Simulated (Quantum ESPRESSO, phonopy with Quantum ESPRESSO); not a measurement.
## AlAs (F-43m): phonons against volume

Aim: how the vibrations of AlAs shift with volume, and the expansion that follows.

What experiment has found for this phase:
- heat capacity C_P per formula unit 45.8 J/mol/K and bulk modulus 77 GPa near room temperature (given in “High-Throughput Prediction of Finite-Temperature Properties using the Quasi-Harmonic Approximation”, 2016, arXiv:1603.06924)

Main program and level: Quantum ESPRESSO 7.5; DFT LDA, scalar-relativistic, plane waves, GBRV ultrasoft pseudopotentials.

Report form: the programs' logs are mostly left out.

### Step 1. The starting structure

It takes space group F-43m (No. 216, cubic). The conventional cell has a = 5.661 Å, b = 5.661 Å, c = 5.661 Å, α = 90.00°, β = 90.00°, γ = 90.00°. Nearest to Al lie 4 As at 2.45 Å. Nearest to As lie 4 Al at 2.45 Å. Farther neighbours are not listed.

Coordinates:

```cif
data_structure
_symmetry_space_group_name_H-M 'F-43m'
_symmetry_Int_Tables_number 216
_cell_length_a 5.6608
_cell_length_b 5.6608
_cell_length_c 5.6608
_cell_angle_alpha 90.000
_cell_angle_beta 90.000
_cell_angle_gamma 90.000
_cell_volume 181.40
loop_
_atom_site_label
_atom_site_type_symbol
_atom_site_symmetry_multiplicity
_atom_site_Wyckoff_symbol
_atom_site_fract_x
_atom_site_fract_y
_atom_site_fract_z
_atom_site_occupancy
Al1 Al 4 a 0.00000 0.00000 0.00000 1
As1 As 4 d 0.25000 0.25000 0.75000 1
```

### Step 2. Probe on a coarse mesh

A cheap single point shows whether the cell is a metal or an insulator and how far it is from rest; that sets the k-mesh and the occupations of what follows.

probe.in

```
&control
   calculation = 'scf'
   prefix = 'x'
   outdir = './tmp'
   pseudo_dir = './pseudo'
   tprnfor = .true.
   tstress = .true.
   verbosity = 'high'
/
&system
   ibrav = 0
   nat = 2
   ntyp = 2
   ecutwfc = 30.0
   ecutrho = 180.0
   occupations = 'smearing'
   smearing = 'gaussian'
   degauss = 0.01
/
&electrons
   conv_thr = 1.0d-07
   mixing_beta = 0.7
   electron_maxstep = 100
/
ATOMIC_SPECIES
 Al     26.9815  Al.upf
 As     74.9216  As.upf
CELL_PARAMETERS angstrom
     0.000000000    2.830400000    2.830400000
     2.830400000    0.000000000    2.830400000
     2.830400000    2.830400000    0.000000000
ATOMIC_POSITIONS crystal
 Al     0.000000000   0.000000000   0.000000000
 As     0.250000000   0.250000000   0.250000000
K_POINTS automatic
 6 6 6 0 0 0
```

Started as:

```console
OMP_NUM_THREADS=1 mpirun -n 8 pw.x -nk 8 -in probe.in > probe.out
```

The job ended after 1.4 s (8 MPI ranks of Arm Neoverse V1, shared host).

Numbers from this step:

| Quantity | Value |
| --- | --- |
| volume per atom | 22.67 Å³ |
| pressure | -0.9290 GPa |
| gap on the k-mesh | 1.326 eV |

The start is under -0.93 GPa at this level and looks like an insulator or semiconductor on this mesh.

### Step 3. Relaxation

The vibrations must be taken about the equilibrium of this functional, not about the starting cell, so the structure is relaxed.

relax.in

```
&control
   calculation = 'vc-relax'
   prefix = 'x'
   outdir = './tmp'
   pseudo_dir = './pseudo'
   tprnfor = .true.
   tstress = .true.
   forc_conv_thr = 2.0d-05
   etot_conv_thr = 1.0d-07
   nstep = 40
/
&system
   ibrav = 0
   nat = 2
   ntyp = 2
   ecutwfc = 30.0
   ecutrho = 180.0
   occupations = 'fixed'
   nbnd = 6
/
&electrons
   conv_thr = 1.0d-11
   mixing_beta = 0.7
   electron_maxstep = 100
/
&ions
/
&cell
   press_conv_thr = 0.1
/
ATOMIC_SPECIES
 Al     26.9815  Al.upf
 As     74.9216  As.upf
CELL_PARAMETERS angstrom
     0.000000000    2.830400000    2.830400000
     2.830400000    0.000000000    2.830400000
     2.830400000    2.830400000    0.000000000
ATOMIC_POSITIONS crystal
 Al     0.000000000   0.000000000   0.000000000
 As     0.250000000   0.250000000   0.250000000
K_POINTS automatic
 8 8 8 0 0 0
```

Started as:

```console
OMP_NUM_THREADS=1 mpirun -n 8 pw.x -nk 8 -in relax.in > relax.out
```

Wall time 4.6 s (8 MPI ranks).

Relaxation path:

```tsv
step	energy less that of the first step (eV)	largest force (eV/Å)	volume (Å³)
1	0.0000	0.0000	45.35
2	-0.0010	0.0000	45.13
3	-0.0017	0.0000	44.81
4	-0.0017	0.0000	44.77
5	-0.0017	0.0000	44.77
6	-0.0016	0.0000	44.77
```

```tsv
conventional cell, symmetrised	before	after	change
a (Å)	5.661	5.637	-0.4 %
b (Å)	5.661	5.637	-0.4 %
c (Å)	5.661	5.637	-0.4 %
volume (Å³/atom)	22.67	22.38	-1.3 %
```

Final coordinates:

```xyz
2
Lattice="0.0000 2.8183 2.8183 2.8183 0.0000 2.8183 2.8183 2.8183 0.0000" Properties=species:S:1:pos:R:3 pbc="T T T"
Al    0.0000    0.0000    0.0000
As    1.4091    1.4091    1.4091
```

This step gave:

```
volume per atom   : 22.38 Å³
pressure          : 0.003000 GPa
gap on the k-mesh : 1.310 eV
```

After the last step pw.x solved the final cell once more on a basis chosen for it, which moves the energy without moving the atoms.

### Step 4. Self-consistent run

A tight ground state at this cell gives the energy of this member; its pressure is the stress at this cutoff, which can carry an offset from the finite basis.

scf.in

```
&control
   calculation = 'scf'
   prefix = 'x'
   outdir = './tmp'
   pseudo_dir = './pseudo'
   tprnfor = .true.
   tstress = .true.
/
&system
   ibrav = 0
   nat = 2
   ntyp = 2
   ecutwfc = 30.0
   ecutrho = 180.0
   occupations = 'fixed'
   nbnd = 6
/
&electrons
   conv_thr = 1.0d-12
   mixing_beta = 0.7
   electron_maxstep = 100
/
ATOMIC_SPECIES
 Al     26.9815  Al.upf
 As     74.9216  As.upf
CELL_PARAMETERS angstrom
     0.000000000    2.818285123    2.818285123
     2.818285123    0.000000000    2.818285123
     2.818285123    2.818285123    0.000000000
ATOMIC_POSITIONS crystal
 Al     0.000000000   0.000000000   0.000000000
 As     0.250000000   0.250000000   0.250000000
K_POINTS automatic
 8 8 8 0 0 0
```

Started as:

```console
OMP_NUM_THREADS=1 mpirun -n 8 pw.x -nk 8 -in scf.in > scf.out
```

It took 1.7 s on 8 MPI ranks.

On a basis chosen for the relaxed cell the pressure is 0.0030 GPa, small enough for phonons.

### Step 5. Born charges and dielectric tensor

In a polar crystal the Born charges and ε∞ give the long-range dipole term that a finite supercell misses. They are those of this k-mesh and were not tested on a denser one; where the gap is small they converge slowly, and the LO modes with them.

ph.in

```
phonons
&inputph
   prefix = 'x'
   outdir = './tmp'
   fildyn = 'x.dyn'
   tr2_ph = 1.0d-18
   epsil = .true.
/
0.000000000 0.000000000 0.000000000
```

scf.in is that of step 4.

Started as:

```console
OMP_NUM_THREADS=1 mpirun -n 8 ph.x -nk 8 -in ph.in > ph.out
```

The job ended after 15 s (8 MPI ranks; 2 min of CPU time).

Numbers from this step:

```yaml
gamma_frequencies: -8.06, -8.06, -8.06, 359.9, 359.9, 359.9 cm⁻¹ (negative: imaginary)
gamma_symmetry: T_2 G_15 P_4 I+R, T_2 G_15 P_4 I+R, T_2 G_15 P_4 I+R, T_2 G_15 P_4 I+R, T_2 G_15 P_4 I+R, T_2 G_15 P_4 I+R
```

ε∞:

```
10.09  0.00  0.00
 0.00 10.09  0.00
 0.00  0.00 10.09
```

Born charge (rows field, columns displacement), before the sum rule (e), principal values of the symmetric part by kind of site:

```tsv
atom	atoms with these values	low	middle	high	mean
Al1	1	2.11	2.11	2.11	2.11
As2	1	-2.20	-2.20	-2.20	-2.20
```

In full for Al1:

```
2.11 0.00 0.00
0.00 2.11 0.00
0.00 0.00 2.11
```

The Born charges sum to zero within 0.085 e; the rest is removed before use. Acoustic frequencies in this log differ from zero by the error of the sum rule, which ph.x does not impose.

### Step 6. Forces on a displaced cell

One atom (for the harmonic constants) or a pair of atoms (for the cubic ones) is moved by a few hundredths of an ångström; the forces on all atoms give a column of force constants. The threshold is tight because the forces are small.

System of this step: AlAs. The cell holds 54 atoms: 27 Al and 27 As. Cell: a = 11.957 Å, b = 11.957 Å, c = 11.957 Å, α = 60.0°, β = 60.0°, γ = 60.0°. It derives from AlAs, repeated 3×3×3.

disp-00002.in

```
&control
   calculation = 'scf'
   prefix = 'x'
   outdir = './tmp'
   pseudo_dir = './pseudo'
   tprnfor = .true.
   disk_io = 'none'
/
&system
   ibrav = 0
   nat = 54
   ntyp = 2
   ecutwfc = 30.0
   ecutrho = 180.0
   occupations = 'fixed'
   nbnd = 110
/
&electrons
   conv_thr = 1.0d-11
   mixing_beta = 0.7
   electron_maxstep = 100
/
ATOMIC_SPECIES
 Al     26.9815  Al.upf
 As     74.9216  As.upf
CELL_PARAMETERS angstrom
     0.000000000    8.454855369    8.454855369
     8.454855369    0.000000000    8.454855369
     8.454855369    8.454855369    0.000000000
ATOMIC_POSITIONS crystal
 Al     0.000000000   0.000000000   0.000000000
 Al     0.333333333   0.000000000   0.000000000
 Al     0.666666667   0.000000000   0.000000000
 Al     0.000000000   0.333333333   0.000000000
 Al     0.333333333   0.333333333   0.000000000
 Al     0.666666667   0.333333333   0.000000000
 Al     0.000000000   0.666666667   0.000000000
 Al     0.333333333   0.666666667   0.000000000
[... 42 atom lines left out ...]
 As     0.750000000   0.416666667   0.750000000
 As     0.083333333   0.750000000   0.750000000
 As     0.416666667   0.750000000   0.750000000
 As     0.750000000   0.750000000   0.750000000
K_POINTS automatic
 2 2 2 0 0 0
```

Started as:

```console
OMP_NUM_THREADS=1 mpirun -n 4 pw.x -nk 4 -in disp-00002.in > disp-00002.out
```

It took 9 min on 4 MPI ranks.

Numbers from this step:

```
gap on the k-mesh : 1.302 eV
```

Force (size) by element, in eV/Å:

```tsv
element	atoms	mean	spread (r.m.s.)	least	largest
Al	27	0.009	0.025	0.000	0.101
As	27	0.011	0.040	0.000	0.215
```

The atoms with the largest values:

```tsv
atom	x, y, z (Å)	force (eV/Å)
As28	1.41, 1.42, 1.42	0.005, -0.152, -0.152
Al2	0.00, 2.82, 2.82	-0.053, 0.061, 0.061
Al1	0.00, 0.00, 0.00	0.048, 0.058, 0.058
Al4	2.82, 0.00, 2.82	0.000, 0.009, 0.009
Al10	2.82, 2.82, 0.00	0.000, 0.009, 0.009
As29	1.41, 4.23, 4.23	-0.003, 0.008, 0.008
As30	1.41, 7.05, 7.05	0.003, 0.007, 0.007
As31	4.23, 1.41, 4.23	0.006, -0.004, 0.005
```

At this level the gap is 1.30 eV on the k-mesh of the self-consistent run, which can miss the band edges.

### Step 7. A displaced supercell

disp-00001.in, as its differences from disp-00002.in of step 6:

```diff
@@ -30,3 +30,3 @@
 ATOMIC_POSITIONS crystal
- Al     0.000000000   0.000000000   0.000000000
+ Al     0.001672664   0.000000000   0.000000000
  Al     0.333333333   0.000000000   0.000000000
@@ -57,3 +57,3 @@
  Al     0.666666667   0.666666667   0.666666667
- As     0.085005998   0.083333333   0.083333333
+ As     0.083333333   0.083333333   0.083333333
  As     0.416666667   0.083333333   0.083333333
```

Started as:

```console
OMP_NUM_THREADS=1 mpirun -n 4 pw.x -nk 4 -in disp-00001.in > disp-00001.out
```

Run time: 9.7 min. Hardware: 4 MPI ranks.

### Step 8. Lattice dynamics at this volume, V/V0 1

This step: DFT LDA, scalar-relativistic, plane waves, GBRV ultrasoft pseudopotentials (phonopy with Quantum ESPRESSO 4.10.0 / 7.5).

It took 9.7 min on 8 threads; 75 min of CPU time.

Numbers from this step:

| Item | Value |
| --- | --- |
| point group | -43m |
| highest frequency | 395.6 cm⁻¹ |
| Debye temperature from the second moment | 493 K |
| lowest frequency on the path | 0 cm⁻¹ |
| zero-point energy | 0.08814 eV/cell |
| Γ frequencies | 0, 0, 0, 360.3, 360.3, 360.3 cm⁻¹ (negative: imaginary) |

Phonopy, LO-TO term from ph.x's tensors. The phonon branches at the labelled points (cm⁻¹):

```tsv
point	branch 1	branch 2	branch 3	branch 4	branch 5	branch 6
Γ	0	0	0	360	360	394
halfway	80	80	147	345	345	395
X	94	94	217	323	323	384
halfway	95	107	212	324	326	378
U	95	130	202	327	332	366
jump to K	95	130	202	327	332	366
halfway	64	98	154	352	353	376
Γ	0	0	0	360	360	394
halfway	56	56	146	354	354	385
L	73	73	211	346	346	364
halfway	90	119	200	335	349	353
W	116	122	197	325	346	350
halfway	106	107	208	324	329	372
X	94	94	217	323	323	384
```

Harmonic. Thermo, by row:

```tsv
T (K)	F_vib (meV/atom)	S (J/mol-atom/K)	C_V (J/mol-atom/K)
0	44.07	0	0
50	43.65	2.746	5.479
100	40.75	8.514	11.63
150	34.85	14.16	16.23
200	26.17	19.26	19.11
250	15	23.73	20.86
300	1.67	27.64	21.96
350	-13.56	31.08	22.68
400	-30.47	34.14	23.17
450	-48.89	36.89	23.52
500	-68.67	39.38	23.78
550	-89.68	41.66	23.97
600	-111.8	43.75	24.12
650	-135	45.69	24.24
700	-159.2	47.49	24.34
750	-184.2	49.17	24.41
800	-210.1	50.75	24.47
850	-236.8	52.23	24.53
900	-264.2	53.64	24.57
950	-292.4	54.97	24.61
1000	-321.2	56.23	24.64
```

Phonopy on the run's constants, 17x17x17 mesh, Gaussian sigma 3.1 cm⁻¹. Modes against wavenumber; read off at these points; values in 1/cm⁻¹/cell:

```tsv
wavenumber (cm⁻¹)	Al	As
-10.0	0	0
0.0	2.0e-5	5.7e-5
10.0	2.8e-5	7.4e-5
20.0	1.7e-4	4.6e-4
30.0	4.0e-4	0.00115
40.0	6.6e-4	0.00189
50.0	0.00124	0.00359
60.0	0.00211	0.00621
70.0	0.00471	0.0139
80.0	0.00767	0.0226
90.0	0.0111	0.0320
92.2	0.0120	0.0343
94.8	0.0122	0.0342
100.0	0.00950	0.0270
110.0	0.00527	0.0155
120.0	0.00485	0.0141
130.0	0.00447	0.0131
140.0	9.1e-4	0.00351
150.0	6.1e-4	0.00311
160.0	6.6e-4	0.00382
170.0	8.5e-4	0.00579
180.0	0.001	0.00873
190.0	0.00125	0.0192
197.0	0.00139	0.0396
200.0	0.00113	0.0352
210.0	1.8e-4	0.00861
220.0	0	3.7e-4
230.0	0	0
240.0	0	0
250.0	0	0
260.0	0	0
270.0	0	0
280.0	0	0
290.0	0	0
300.0	0	0
310.0	0	0
320.0	0.00417	0.00169
330.0	0.0350	0.0117
340.0	0.0469	0.0138
347.5	0.0683	0.0202
350.0	0.0651	0.0192
360.0	0.0355	0.00593
370.0	0.0208	0.00190
380.0	0.0182	0.00197
390.0	0.0127	0.00257
400.0	8.3e-4	2.1e-4
410.0	0	0
```

No LO-TO term. The modes at Γ (shares of kinetic energy by element, %):

```tsv
mode	frequency (cm⁻¹)	symmetry	Al %	As %
1	0.0	T2	26	74
2	0.0	T2	26	74
3	0.0	T2	26	74
4	360.3	T2	74	26
5	360.3	T2	74	26
6	360.3	T2	74	26
```

Displacements in mode 5 (360.3 cm⁻¹), the largest set to 1:
```
Al1  0.00  1.00 -0.43
As2  0.00 -0.36  0.16
```

No mode is imaginary beyond numerical noise along the path.

The time given is that of the 2 pw.x runs on displaced cells behind this step.

The supercell is 9.8 Å across at its narrowest and was not tested against a larger one: only its own wavevectors are exact, and acoustic branches between them, with the entropy at low temperature, can be off.

### Step 9. Self-consistent run, V/V0 1.015

This step: DFT LDA, scalar-relativistic, plane waves, GBRV ultrasoft pseudopotentials (Quantum ESPRESSO 7.5).

System of this step: AlAs. It takes space group F-43m (No. 216, cubic). Conventional cell: a = 5.665 Å, b = 5.665 Å, c = 5.665 Å, α = 90.00°, β = 90.00°, γ = 90.00°. Al has 4 As at 2.45 Å nearest. Nearest to As lie 4 Al at 2.45 Å. Farther neighbours are not listed.

scf.in: that of step 5 with these lines changed.

```diff
@@ -26,5 +26,5 @@
 CELL_PARAMETERS angstrom
-     0.000000000    2.818285123    2.818285123
-     2.818285123    0.000000000    2.818285123
-     2.818285123    2.818285123    0.000000000
+     0.000000000    2.832306673    2.832306673
+     2.832306673    0.000000000    2.832306673
+     2.832306673    2.832306673    0.000000000
 ATOMIC_POSITIONS crystal
```

Started as:

```console
OMP_NUM_THREADS=1 mpirun -n 8 pw.x -nk 8 -in scf.in > scf.out
```

Wall time 1.7 s (8 MPI ranks); 13 s of CPU time.

At this level the gap is 1.33 eV on the k-mesh of the self-consistent run, which can miss the band edges.

### Step 10. Born charges and dielectric tensor

ph.in is that of step 5.

scf.in is that of step 9.

Started as:

```console
OMP_NUM_THREADS=1 mpirun -n 8 ph.x -nk 8 -in ph.in > ph.out
```

Wall time 15 s (8 MPI ranks).

The Born charges sum to zero within 0.087 e; the rest is removed before use. Acoustic frequencies in this log differ from zero by the error of the sum rule, which ph.x does not impose.

### Step 11. Forces on a displaced cell

System of this step: AlAs. The cell holds 54 atoms: 27 Al and 27 As. Its edges and angles: a = 12.016 Å, b = 12.016 Å, c = 12.016 Å, α = 60.0°, β = 60.0°, γ = 60.0°. It derives from AlAs, repeated 3×3×3.

disp-00001.in: that of step 7 with these lines changed.

```diff
@@ -26,7 +26,7 @@
 CELL_PARAMETERS angstrom
-     0.000000000    8.454855369    8.454855369
-     8.454855369    0.000000000    8.454855369
-     8.454855369    8.454855369    0.000000000
+     0.000000000    8.496920018    8.496920018
+     8.496920018    0.000000000    8.496920018
+     8.496920018    8.496920018    0.000000000
 ATOMIC_POSITIONS crystal
- Al     0.001672664   0.000000000   0.000000000
+ Al     0.001664384   0.000000000   0.000000000
  Al     0.333333333   0.000000000   0.000000000
```

Started as:

```console
OMP_NUM_THREADS=1 mpirun -n 4 pw.x -nk 4 -in disp-00001.in > disp-00001.out
```

Elapsed: 9.7 min, on 4 MPI ranks.

### Step 12. Phonons, V/V0 1.015

This step: DFT LDA, scalar-relativistic, plane waves, GBRV ultrasoft pseudopotentials (phonopy with Quantum ESPRESSO 4.10.0 / 7.5).

Run time: 9.7 min. Hardware: 8 threads.

No mode is imaginary beyond numerical noise along the path. The highest zone-centre mode (no LO–TO term) moved by -1.7 % for a volume change of +1.5 %.

The time given is that of the 2 pw.x runs on displaced cells behind this step.

### Step 13. Self-consistent run, V/V0 0.985

This step: DFT LDA, scalar-relativistic, plane waves, GBRV ultrasoft pseudopotentials (Quantum ESPRESSO 7.5).

System of this step: AlAs. The structure is cubic, space group F-43m (No. 216). Conventional cell: a = 5.608 Å, b = 5.608 Å, c = 5.608 Å, α = 90.00°, β = 90.00°, γ = 90.00°. Nearest to Al lie 4 As at 2.43 Å. As has 4 Al at 2.43 Å nearest. Farther neighbours are not listed.

scf.in: that of step 10 with these lines changed.

```diff
@@ -26,5 +26,5 @@
 CELL_PARAMETERS angstrom
-     0.000000000    2.832306673    2.832306673
-     2.832306673    0.000000000    2.832306673
-     2.832306673    2.832306673    0.000000000
+     0.000000000    2.804122647    2.804122647
+     2.804122647    0.000000000    2.804122647
+     2.804122647    2.804122647    0.000000000
 ATOMIC_POSITIONS crystal
```

Started as:

```console
OMP_NUM_THREADS=1 mpirun -n 8 pw.x -nk 8 -in scf.in > scf.out
```

It took 1.6 s on 8 MPI ranks.

The run ends at a pressure of 1.18 GPa.

### Step 14. Born charges and dielectric tensor

ph.in is that of step 10.

scf.in is that of step 13.

Started as:

```console
OMP_NUM_THREADS=1 mpirun -n 8 ph.x -nk 8 -in ph.in > ph.out
```

It took 15 s on 8 MPI ranks.

ε∞:

```
9.97 0.00 0.00
0.00 9.97 0.00
0.00 0.00 9.97
```

The Born charges sum to zero within 0.084 e; the rest is removed before use. Acoustic frequencies in this log differ from zero by the error of the sum rule, which ph.x does not impose.

### Step 15. Forces on a displaced cell

System of this step: AlAs. The cell holds 54 atoms: 27 Al and 27 As. Its edges and angles: a = 11.897 Å, b = 11.897 Å, c = 11.897 Å, α = 60.0°, β = 60.0°, γ = 60.0°. It derives from AlAs, repeated 3×3×3.

disp-00001.in: that of step 11 with these lines changed.

```diff
@@ -26,7 +26,7 @@
 CELL_PARAMETERS angstrom
-     0.000000000    8.496920018    8.496920018
-     8.496920018    0.000000000    8.496920018
-     8.496920018    8.496920018    0.000000000
+     0.000000000    8.412367942    8.412367942
+     8.412367942    0.000000000    8.412367942
+     8.412367942    8.412367942    0.000000000
 ATOMIC_POSITIONS crystal
- Al     0.001664384   0.000000000   0.000000000
+ Al     0.001681112   0.000000000   0.000000000
  Al     0.333333333   0.000000000   0.000000000
```

Started as:

```console
OMP_NUM_THREADS=1 mpirun -n 4 pw.x -nk 4 -in disp-00001.in > disp-00001.out
```

The job ended after 9.6 min (4 MPI ranks; 38 min of CPU time).

### Step 16. Lattice dynamics at this volume, V/V0 0.985

This step: DFT LDA, scalar-relativistic, plane waves, GBRV ultrasoft pseudopotentials (phonopy with Quantum ESPRESSO 4.10.0 / 7.5).

Elapsed: 9.6 min, on 8 threads; 73 min of CPU time.

No mode is imaginary beyond numerical noise along the path. The highest zone-centre mode (no LO–TO term) moved by +1.8 % for a volume change of -1.5 %.

The time given is that of the 2 pw.x runs on displaced cells behind this step.

### Step 17. Self-consistent run, V/V0 1.03

This step: DFT LDA, scalar-relativistic, plane waves, GBRV ultrasoft pseudopotentials (Quantum ESPRESSO 7.5).

System of this step: AlAs. Symmetry: F-43m, No. 216, cubic system. The conventional cell has a = 5.692 Å, b = 5.692 Å, c = 5.692 Å, α = 90.00°, β = 90.00°, γ = 90.00°. Al has 4 As at 2.46 Å nearest. Nearest to As lie 4 Al at 2.46 Å. Farther neighbours are not listed.

scf.in: that of step 14 with these lines changed.

```diff
@@ -26,5 +26,5 @@
 CELL_PARAMETERS angstrom
-     0.000000000    2.804122647    2.804122647
-     2.804122647    0.000000000    2.804122647
-     2.804122647    2.804122647    0.000000000
+     0.000000000    2.846190751    2.846190751
+     2.846190751    0.000000000    2.846190751
+     2.846190751    2.846190751    0.000000000
 ATOMIC_POSITIONS crystal
```

Started as:

```console
OMP_NUM_THREADS=1 mpirun -n 8 pw.x -nk 8 -in scf.in > scf.out
```

It took 1.6 s on 8 MPI ranks; 12 s of CPU time.

The run ends at a pressure of -2.10 GPa.

### Step 18. Zone-centre response

ph.in is that of step 14.

scf.in is that of step 17.

Started as:

```console
OMP_NUM_THREADS=1 mpirun -n 8 ph.x -nk 8 -in ph.in > ph.out
```

Wall time 15 s (8 MPI ranks).

ε∞:

```
10.37  0.00  0.00
 0.00 10.37  0.00
 0.00  0.00 10.37
```

The Born charges sum to zero within 0.089 e; the rest is removed before use. Acoustic frequencies in this log differ from zero by the error of the sum rule, which ph.x does not impose.

(Part 1 of 2 ends here.)

[Logs are printed without paths, hosts, clocks, repeated set-up lines and the standing remarks that a program may print on its own settings, such as how far it seeks lower states.]

[Hosts, paths, dates, database ids (printed as entryN), source tags and the programs' standing remarks are cut or masked in the printed files.]

[A step with changed settings may run another functional than the one named; its input shows which.]

[Of the runs on displaced cells, only some may be shown.]
